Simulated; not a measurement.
# Preparing Li2S (Fm-3m) as a host crystal

Aim: the runs on the perfect crystal Li2S (Fm-3m) that a defect calculation needs first.

Main program and level: unnamed code; plane-wave PAW DFT, PBE; relaxation of the host's cell and atoms; PAW set soft_1, in the first sound run; inputs show where later runs differ.

## (1) Starting point

The structure is cubic, space group Fm-3m (No. 225). Conventional cell: a = 5.670 Å, b = 5.670 Å, c = 5.670 Å, α = 90.00°, β = 90.00°, γ = 90.00°. Li has 4 S at 2.46 Å nearest. Nearest to S lie 8 Li at 2.46 Å. Farther neighbours and most contacts between anions are not listed.

## (2) Host cell relaxation

Lattice and positions are set free, within the symmetry that the program keeps.

cell/input.yaml

```yaml
crystal:
  lattice:
    - [0.0, 2.8351678, 2.8351678]
    - [2.8351678, 0.0, 2.8351678]
    - [2.8351678, 2.8351678, 0.0]
  atoms:
    - { symbol: Li, position: [0.75, 0.75, 0.75] }
    - { symbol: Li, position: [0.25, 0.25, 0.25] }
    - { symbol: S, position: [0.0, 0.0, 0.0] }
basis:
  ecutwfc: 420
  xc_grid: 2
hamiltonian:
  xc: pbe
  pseudopotentials: { kind: paw, paw: { folder: soft_1 } }
kpoints:
  mp_grid: { grid: [8, 8, 8] }
scf:
  occupations: { method: fixed }
  max_iter: 100
relax:
  f_tol: 0.005
  max_steps: 60
  cell: {}
output:
  forces: true
  stress: true
checkpoint:
  write: "../cell.run"
  compress: false
  write_wavefunctions: false
  write_every: 100000
```

The run is started by

```console
dft run input.yaml --threads 4 --pin off --max-ram 17899MiB --backend cpu --events-out ev --progress --plain --runs-dir out
```

Numbers of over 12 decimals in the logs are rounded to 6 here.

The log of the run:

```text
[... repeated set-up lines and file paths are left out, and long positions are rounded to six places ...]
Engine: dft, x86_64-unknown-linux-gnu
Pseudopotentials: kind: paw
Pseudopotential: Li, paw, valence charge 3, recommended cutoff 420 eV (normal), soft_1/Li.paw
Pseudopotential: S, paw, valence charge 6, recommended cutoff 420 eV (normal), soft_1/S.paw
Functional definition: PBE
  parameter kappa = 0.804
  parameter beta = 0.066725
  exchange = pbe_x(kappa = kappa, mu = beta*pi^2/3)
  correlation = pbe_c(beta = beta)
Crystal: 3 atoms, lattice volume = 45.579 Å³
Basis set: ecut = 420 eV, 893 PW (Γ), exchange–correlation on 54×54×54 points (8 copies of the dense FFT grid, shifted against one another)
Bands: 10, of which v1, the nominal top of the filled ones, is band 6 counted from 1 (5 counted from 0)
Symmetry: 48 space group operations
Space group: Fm-3m (ITA 225), of the structure as read, at distance tolerance 3.6e-5 Å
k-points: 29 of 512
Non-local potential: Li, projectors of the file, l = 0: 3, l = 1: 2, l = 2: 1
Non-local potential: S, projectors of the file, l = 0: 2, l = 1: 2, l = 2: 1
PAW form: soft (Blöchl's): semilocal exchange-correlation on the pseudo side does not see the compensation charge
PAW one-centre angular grid: Li, 110 points (default); XC on 96 Gauss nodes
PAW one-centre angular grid: S, 110 points (default); XC on 64 Gauss nodes
Initial density: superposition of atomic densities (chi_scale 0.1, normalization cell, long waves kept (reshape's long-wave potential 0.00 eV rms))
Initial wavefunctions: pseudopotential atomic-orbital guess
Functional: x = pbe(κ = 0.804, μ = 0.219515), c = pbe(β = 0.066725)
SCF iter   1: F=—  HF=-1315.554625 eV  |F-HF|=—  |Δ(HF+E_count)|=         —  Δρ=2.59e-2  dr2=3.02e-1  ethr=3.10e-3  ⟨swp⟩=4.9  Hψ=1820  notcnv=0  defer=44
preconditioner: auto → none  [insulator: Δε(μ)=3.375 eV  Ē_g=10.921 eV  n_scr=8 (ndim 8)  ℏωp=15.6 eV  f_vac=0.000  ε∞_Penn≈3.0]
SCF iter   2: F=—  HF=-1315.495263 eV  |F-HF|=—  |Δ(HF+E_count)|=   5.94e-2  Δρ=1.29e-2  dr2=6.52e-2  ethr=2.52e-3  ⟨swp⟩=2.0  Hψ=585  notcnv=0  defer=48
SCF iter   3: F=—  HF=-1315.506336 eV  |F-HF|=—  |Δ(HF+E_count)|=   1.11e-2  Δρ=2.58e-3  dr2=6.35e-3  ethr=5.43e-4  ⟨swp⟩=2.5  Hψ=443  notcnv=0  defer=49
SCF iter   4: F=—  HF=-1315.504795 eV  |F-HF|=—  |Δ(HF+E_count)|=   1.54e-3  Δρ=4.70e-4  dr2=1.34e-4  ethr=5.29e-5  ⟨swp⟩=2.1  Hψ=460  notcnv=0  defer=52
SCF iter   5: F=—  HF=-1315.504901 eV  |F-HF|=—  |Δ(HF+E_count)|=   1.06e-4  Δρ=1.58e-4  dr2=2.09e-5  ethr=1.12e-6  ⟨swp⟩=2.0  Hψ=470  notcnv=0  defer=52
SCF iter   6: F=—  HF=-1315.504887 eV  |F-HF|=—  |Δ(HF+E_count)|=   1.38e-5  Δρ=3.22e-5  dr2=9.35e-7  ethr=1.75e-7  ⟨swp⟩=2.3  Hψ=383  notcnv=0  defer=4
SCF iter   7: F=-1315.504887 eV  HF=-1315.504887 eV  |F-HF|=2.02e-11  |Δ(HF+E_count)|=   1.94e-7  Δρ=2.10e-6  dr2=2.82e-9  ethr=8.33e-10  ⟨swp⟩=5.0  Hψ=973  notcnv=0
SCF 1 converged in 7 iterations: F = -1315.504887 eV  dr2 = 2.82e-9
  greatest PAW one-centre occupation: 1.000 electrons in one spin orbital (limit 2), on the Li atom at site 1 (counted from 0), in its partial waves of l = 0
relax step   1: F+E_penalty+E_count = -1315.50488715 eV  Δ(F+E_penalty+E_count) = +0.000e0 eV  max|allowed force component| = 2.159e-17 eV/Å  Δτ_max = 0.0000 Å  P = +0.795 GPa  Ω = 45.579 Å³  (7 SCF iters, dr2 threshold 1.00e-7 eV, accepted)
[... the SCF cycles and remarks between the steps are left out from here to the last step ...]
relax step   2: F+E_penalty+E_count = -1315.50668798 eV  Δ(F+E_penalty+E_count) = -1.801e-3 eV  max|allowed force component| = 7.016e-17 eV/Å  Δτ_max = 0.0000 Å  P = +0.295 GPa  Ω = 46.116 Å³  energy of the carried Pulay correction = -1.651e-5 eV  (3 SCF iters, dr2 threshold 3.00e-7 eV, accepted)
relax step   3: F+E_penalty+E_count = -1315.50698141 eV  Δ(F+E_penalty+E_count) = -2.934e-4 eV  max|allowed force component| = 5.628e-17 eV/Å  Δτ_max = 0.0000 Å  P = +0.008 GPa  Ω = 46.438 Å³  energy of the carried Pulay correction = -2.633e-5 eV  (3 SCF iters, dr2 threshold 2.18e-7 eV, accepted)
Initial wavefunctions: pseudopotential atomic-orbital guess (no wavefunctions were taken with the density)
iter 1 solved again at ethr=7.65e-7 eV; its pass at ethr=3.10e-3 eV (dr2=9.18e-5 eV) is discarded
SCF iter   1: F=—  HF=-1315.506954 eV  |F-HF|=—  |Δ(HF+E_count)|=         —  Δρ=7.11e-5  dr2=7.73e-8  ethr=7.65e-7  ⟨swp⟩=3.0  Hψ=2528  notcnv=0  defer=49
eigensolver tolerance schedule: the retry pair's looser diagonalisation over-reported the residual by 1186.70 of it (diagonalisation noise at 0.41 of the residual, at the tolerance the schedule requests for it); [...]
SCF iter   2: F=—  HF=-1315.506993 eV  |F-HF|=—  |Δ(HF+E_count)|=   3.93e-5  Δρ=3.57e-5  dr2=1.73e-8  ethr=6.44e-10  ⟨swp⟩=3.1  Hψ=528  notcnv=0  defer=36
SCF iter   3: F=—  HF=-1315.507009 eV  |F-HF|=—  |Δ(HF+E_count)|=   1.57e-5  Δρ=6.58e-6  dr2=2.29e-9  ethr=1.44e-10  ⟨swp⟩=2.3  Hψ=416  notcnv=0  defer=36
SCF iter   4: F=—  HF=-1315.507009 eV  |F-HF|=—  |Δ(HF+E_count)|=   5.25e-7  Δρ=9.02e-7  dr2=4.70e-11  ethr=1.91e-11  ⟨swp⟩=2.0  Hψ=403  notcnv=0  defer=36
SCF iter   5: F=-1315.507009 eV  HF=-1315.507009 eV  |F-HF|=9.37e-11  |Δ(HF+E_count)|=   8.62e-9  Δρ=1.44e-7  dr2=7.67e-12  ethr=1.00e-12  ⟨swp⟩=5.9  Hψ=1118  notcnv=0
SCF 4 converged in 5 iterations: F = -1315.507009 eV  dr2 = 7.67e-12
relax step   4: F+E_penalty+E_count = -1315.50700944 eV  Δ(F+E_penalty+E_count) = -2.803e-5 eV  max|allowed force component| = 7.209e-17 eV/Å  Δτ_max = 0.0000 Å  P = +0.008 GPa  Ω = 46.438 Å³  stress off target by 7.94e-3 GPa  SCF on the basis re-selected at this cell (its energy is not comparable with the rows above)  (5 SCF iters)
basis re-selected at this cell: Δ(F+E_penalty+E_count) = -2.803e-5 eV, ΔP = +0.000 GPa vs the last step (what re-selecting the basis moved, of the pressure what is left beyond the Pulay correction that the steps carried, after the strain that the cell walked [...]
SCF converged after 5 iterations
Free energy (F): -1315.507009 eV
Harris-Foulkes:  -1315.507009 eV  (|F-HF|=9.37e-11)
Internal energy: -1315.507009 eV  (E = F + TS)
E sigma→0 (E₀):  -1315.507009 eV
Fermi energy:    2.297311 eV
--- Per-component energies (eV) ---
  E_band       = -178.360787
  E_kinetic    = 140.403936
  E_local      = -390.385769  (includes V_loc(G=0)·N_el)
  E_nonlocal   = -4.973219
  E_hartree    = 114.596881
  E_xc         = -108.343306
  E_vxc        = -107.800864  (∫ρ·V_xc dr)
  E_paw        = -656.781073  (= ΣΔE_a)
  E_vpaw       = -44.799188  (= ΣTr[D̂ρ^β])
  E_aug_tail   = 0.000528  (compensation charges beyond the density's cutoff)
  E_ewald      = -410.024988
  E_smearing   = -0.000000  (= −TS)
  E_closure    = -0.000000  (closes the sum)
  Σ components = -1315.507009   (vs F -1315.507009, Δ=0.00e0)
--- Forces (eV/Å), atoms counted from 1 ---
  atom   1  Li    -0.00000000    -0.00000000    -0.00000000
  atom   2  Li     0.00000000     0.00000000     0.00000000
  atom   3  S      0.00000000    -0.00000000    -0.00000000
  max |Σ_I F_I| component: 2.31e-17 eV/Å
--- Stress (GPa, compression-positive) ---
        0.007944      -0.000000      -0.000000
       -0.000000       0.007944      -0.000000
       -0.000000      -0.000000       0.007944
  P = ⅓ Tr σ = 0.0079 GPa (0.079 kbar)
--- Relaxed structure (3 steps of the walk, 3 accepted, 1 SCFs on fresh bases) ---
  F+E_penalty+E_count = -1315.50700944 eV   max|allowed force component| = 7.209e-17 eV/Å   (the final SCF, on the basis selected at the relaxed cell)
  cell:  # Å, volume = 46.4379 Å³
    - [0, 2.852862, 2.852862]
    - [2.852862, 0, 2.852862]
    - [2.852862, 2.852862, 0]
  atoms:
    - { symbol: Li, position: [0.750000, 0.750000, 0.750000] }
    - { symbol: Li, position: [0.25, 0.25, 0.25] }
    - { symbol: S, position: [0, 0, 0] }
```

Run time: 0.77 s. Hardware: 4 threads of Intel Xeon Platinum 8488C (Sapphire Rapids), shared host; peak memory 0.36 GiB; 2.2 s of CPU time.

The steps of the relaxation:

```
step  energy less that of the first step (eV)  largest force component (eV/Å)  pressure (GPa)  volume (Å³)
   1                                   0.0000                          0.0000            0.80        45.58
   2                                  -0.0018                          0.0000            0.29        46.12
   3                                  -0.0021                          0.0000            0.01        46.44
  4*                                  -0.0021                          0.0000            0.01        46.44
```

Relaxation steps marked * repeat the geometry before them on a plane-wave basis chosen anew for their cell, so energy and pressure can jump there.

Forces are held to the 48 operations that the run works with; a distortion that breaks them can't arise in this run.

```
conventional cell, symmetrised  before  after  change
                         a (Å)   5.670  5.706  +0.6 %
                         b (Å)   5.670  5.706  +0.6 %
                         c (Å)   5.670  5.706  +0.6 %
              volume (Å³/atom)   15.19  15.48  +1.9 %
```

The relaxed structure:

```xyz
3
Lattice="0.0000 2.8529 2.8529 2.8529 0.0000 2.8529 2.8529 2.8529 0.0000" Properties=species:S:1:pos:R:3 pbc="T T T"
Li    4.2793    4.2793    4.2793
Li    1.4264    1.4264    1.4264
S     0.0000    0.0000    0.0000
```

Numbers from this step:

```
pressure : 0.007944 GPa
```

The relaxation ends with a pressure of 0.01 GPa.

## (3) Defect free supercell relaxed in its symmetry

This cell, the one that will hold the defects, is built from the relaxed host. Symmetry fixes every atom, so this run gives the energy of the symmetric cell at the supercell's k-points, the reference for the test of stability.

This step: plane-wave PAW DFT, PBE; relaxation of the defect-free supercell in its symmetry; PAW set soft_1.

System of this step: Li2S (Fm-3m). The cell holds 48 atoms: 32 Li and 16 S. Cell: a = 9.883 Å, b = 9.883 Å, c = 9.883 Å, α = 109.5°, β = 109.5°, γ = 109.5°.

pristine.symmetric/input.yaml

```yaml
crystal:
  lattice:
    - [-5.7057248547, 5.7057248547, 5.7057248547]
    - [5.7057248547, -5.7057248547, 5.7057248547]
    - [5.7057248547, 5.7057248547, -5.7057248547]
  atoms:
    - { symbol: Li, position: [0.0, 0.0, 0.25] }
    - { symbol: Li, position: [0.0, 0.25, 0.0] }
    - { symbol: Li, position: [0.0, 0.5, 0.75] }
    - { symbol: Li, position: [0.0, 0.75, 0.5] }
    - { symbol: Li, position: [0.25, 0.0, 0.0] }
    - { symbol: Li, position: [0.25, 0.25, 0.75] }
    - { symbol: Li, position: [0.25, 0.5, 0.5] }
    - { symbol: Li, position: [0.25, 0.75, 0.25] }
    - { symbol: Li, position: [0.5, 0.0, 0.75] }
    - { symbol: Li, position: [0.5, 0.25, 0.5] }
    - { symbol: Li, position: [0.5, 0.5, 0.25] }
    - { symbol: Li, position: [0.5, 0.75, 0.0] }
    - { symbol: Li, position: [0.75, 0.0, 0.5] }
    - { symbol: Li, position: [0.75, 0.25, 0.25] }
    - { symbol: Li, position: [0.75, 0.5, 0.0] }
    - { symbol: Li, position: [0.75, 0.75, 0.75] }
    - { symbol: Li, position: [0.0, 0.0, 0.75] }
    - { symbol: Li, position: [0.0, 0.25, 0.5] }
    - { symbol: Li, position: [0.0, 0.5, 0.25] }
    - { symbol: Li, position: [0.0, 0.75, 0.0] }
    - { symbol: Li, position: [0.25, 0.0, 0.5] }
    - { symbol: Li, position: [0.25, 0.25, 0.25] }
    - { symbol: Li, position: [0.25, 0.5, 0.0] }
    - { symbol: Li, position: [0.25, 0.75, 0.75] }
    - { symbol: Li, position: [0.5, 0.0, 0.25] }
    - { symbol: Li, position: [0.5, 0.25, 0.0] }
    - { symbol: Li, position: [0.5, 0.5, 0.75] }
    - { symbol: Li, position: [0.5, 0.75, 0.5] }
    - { symbol: Li, position: [0.75, 0.0, 0.0] }
    - { symbol: Li, position: [0.75, 0.25, 0.75] }
    - { symbol: Li, position: [0.75, 0.5, 0.5] }
    - { symbol: Li, position: [0.75, 0.75, 0.25] }
    - { symbol: S, position: [0.0, 0.0, 0.0] }
    - { symbol: S, position: [0.0, 0.25, 0.75] }
    - { symbol: S, position: [0.0, 0.5, 0.5] }
    - { symbol: S, position: [0.0, 0.75, 0.25] }
    - { symbol: S, position: [0.25, 0.0, 0.75] }
    - { symbol: S, position: [0.25, 0.25, 0.5] }
    - { symbol: S, position: [0.25, 0.5, 0.25] }
    - { symbol: S, position: [0.25, 0.75, 0.0] }
    - { symbol: S, position: [0.5, 0.0, 0.5] }
    - { symbol: S, position: [0.5, 0.25, 0.25] }
    - { symbol: S, position: [0.5, 0.5, 0.0] }
    - { symbol: S, position: [0.5, 0.75, 0.75] }
    - { symbol: S, position: [0.75, 0.0, 0.25] }
    - { symbol: S, position: [0.75, 0.25, 0.0] }
    - { symbol: S, position: [0.75, 0.5, 0.75] }
    - { symbol: S, position: [0.75, 0.75, 0.5] }
basis:
  ecutwfc: 420
  xc_grid: 2
hamiltonian:
  xc: pbe
  pseudopotentials: { kind: paw, paw: { folder: soft_1 } }
kpoints:
  mp_grid: { grid: [1, 1, 1] }
scf:
  occupations: { method: fermi_dirac, width: 0.01 }
  max_iter: 100
  lower_state_search: "off"
output:
  forces: true
relax:
  f_tol: 0.015
  max_steps: 60
  escape_saddle: false
checkpoint:
  write: "../pristine.symmetric.run"
  compress: false
  write_wavefunctions: false
  write_every: 100000
```

The log of the run:

```text
[...]
Crystal: 48 atoms, lattice volume = 743.006 Å³
Basis set: ecut = 420 eV, 14579 PW (Γ), exchange–correlation on 144×144×144 points (8 copies of the dense FFT grid, shifted against one another)
Bands: 144, of which v1, the nominal top of the filled ones, is band 96 counted from 1 (95 counted from 0)
Symmetry: 768 space group operations
[...]
k-points: 1
[...]
SCF iter   1: F=—  HF=-21048.079180 eV  |F-HF|=—  |Δ(HF+E_count)|=         —  Δρ=2.59e-2  dr2=5.06e0  ethr=3.10e-3  ⟨swp⟩=6.0  Hψ=627  notcnv=0  defer=14
[...]
SCF iter   7: F=-21047.405215 eV  HF=-21047.405214 eV  |F-HF|=1.43e-7  |Δ(HF+E_count)|=   1.59e-5  Δρ=2.80e-6  dr2=5.24e-8  ethr=5.21e-11  ⟨swp⟩=3.0  Hψ=471  notcnv=0
SCF 1 converged in 7 iterations: F = -21047.405215 eV  dr2 = 5.24e-8
[...]
relax step   1: F+E_penalty+E_count = -21047.40521456 eV  Δ(F+E_penalty+E_count) = +0.000e0 eV  max|allowed force component| = 1.900e-23 eV/Å  Δτ_max = 0.0000 Å  (7 SCF iters, accepted)
SCF converged after 7 iterations
Free energy (F): -21047.405215 eV
[...]
Internal energy: -21047.405215 eV  (E = F + TS)
E sigma→0 (E₀):  -21047.405215 eV
Fermi energy:    4.018618 eV
[...]
--- Relaxed structure (1 steps of the walk, 1 accepted, 0 SCFs on fresh bases) ---
  F+E_penalty+E_count = -21047.40521456 eV   max|allowed force component| = 1.900e-23 eV/Å
  atoms:
    - { symbol: Li, position: [0.0, 0.0, 0.25] }
    - { symbol: Li, position: [0.0, 0.25, 0.0] }
    - { symbol: Li, position: [0.0, 0.5, 0.75] }
    - { symbol: Li, position: [0.0, 0.75, 0.5] }
    - { symbol: Li, position: [0.25, 0.0, 0.0] }
    - { symbol: Li, position: [0.25, 0.25, 0.75] }
    - { symbol: Li, position: [0.250000, 0.5, 0.5] }
    - { symbol: Li, position: [0.25, 0.75, 0.25] }
    - { symbol: Li, position: [0.5, 0.0, 0.75] }
    - { symbol: Li, position: [0.5, 0.250000, 0.5] }
    - { symbol: Li, position: [0.5, 0.5, 0.25] }
    - { symbol: Li, position: [0.5, 0.75, 0.0] }
    - { symbol: Li, position: [0.75, 0.0, 0.5] }
    - { symbol: Li, position: [0.75, 0.25, 0.25] }
    - { symbol: Li, position: [0.75, 0.5, 0.0] }
    - { symbol: Li, position: [0.75, 0.75, 0.75] }
    - { symbol: Li, position: [0.0, 0.0, 0.75] }
    - { symbol: Li, position: [0.0, 0.25, 0.5] }
    - { symbol: Li, position: [0.0, 0.5, 0.25] }
    - { symbol: Li, position: [0.0, 0.75, 0.0] }
    - { symbol: Li, position: [0.25, 0.0, 0.5] }
    - { symbol: Li, position: [0.25, 0.25, 0.25] }
    - { symbol: Li, position: [0.25, 0.5, 0.0] }
    - { symbol: Li, position: [0.250000, 0.75, 0.750000] }
    - { symbol: Li, position: [0.5, 0.0, 0.25] }
    - { symbol: Li, position: [0.5, 0.25, 0.0] }
    - { symbol: Li, position: [0.5, 0.5, 0.75] }
    - { symbol: Li, position: [0.5, 0.75, 0.5] }
    - { symbol: Li, position: [0.75, 0.0, 0.0] }
    - { symbol: Li, position: [0.75, 0.250000, 0.750000] }
    - { symbol: Li, position: [0.75, 0.5, 0.5] }
    - { symbol: Li, position: [0.750000, 0.750000, 0.25] }
    - { symbol: S, position: [0.0, 0.0, 0.0] }
    - { symbol: S, position: [0.0, 0.25, 0.75] }
    - { symbol: S, position: [0.0, 0.5, 0.5] }
    - { symbol: S, position: [0.0, 0.75, 0.25] }
    - { symbol: S, position: [0.25, 0.0, 0.75] }
    - { symbol: S, position: [0.25, 0.25, 0.5] }
    - { symbol: S, position: [0.250000, 0.5, 0.25] }
    - { symbol: S, position: [0.25, 0.75, 0.0] }
    - { symbol: S, position: [0.5, 0.0, 0.5] }
    - { symbol: S, position: [0.5, 0.250000, 0.25] }
    - { symbol: S, position: [0.5, 0.5, 0.0] }
    - { symbol: S, position: [0.5, 0.75, 0.75] }
    - { symbol: S, position: [0.75, 0.0, 0.25] }
    - { symbol: S, position: [0.75, 0.25, 0.0] }
    - { symbol: S, position: [0.75, 0.5, 0.75] }
    - { symbol: S, position: [0.75, 0.75, 0.5] }
```

Run time: 1.3 s. Hardware: 4 threads; peak memory 0.78 GiB; 4.4 s of CPU time.

The forces vanish from the start, and no atom moves.

(Continued in part 2 of 2.)

[Logs are printed without paths, hosts, clocks, repeated set-up lines and the standing remarks that a program may print on its own settings, such as how far it seeks lower states.]

[Hosts, paths, dates, database ids (printed as entryN), source tags and the programs' standing remarks are cut or masked in the printed files.]

[Runs of the host that timed out are not shown.]

[For some hosts the program warned that the k-mesh of the response run may be too coarse for force constants and the static dielectric constant; such warnings are not always shown.]
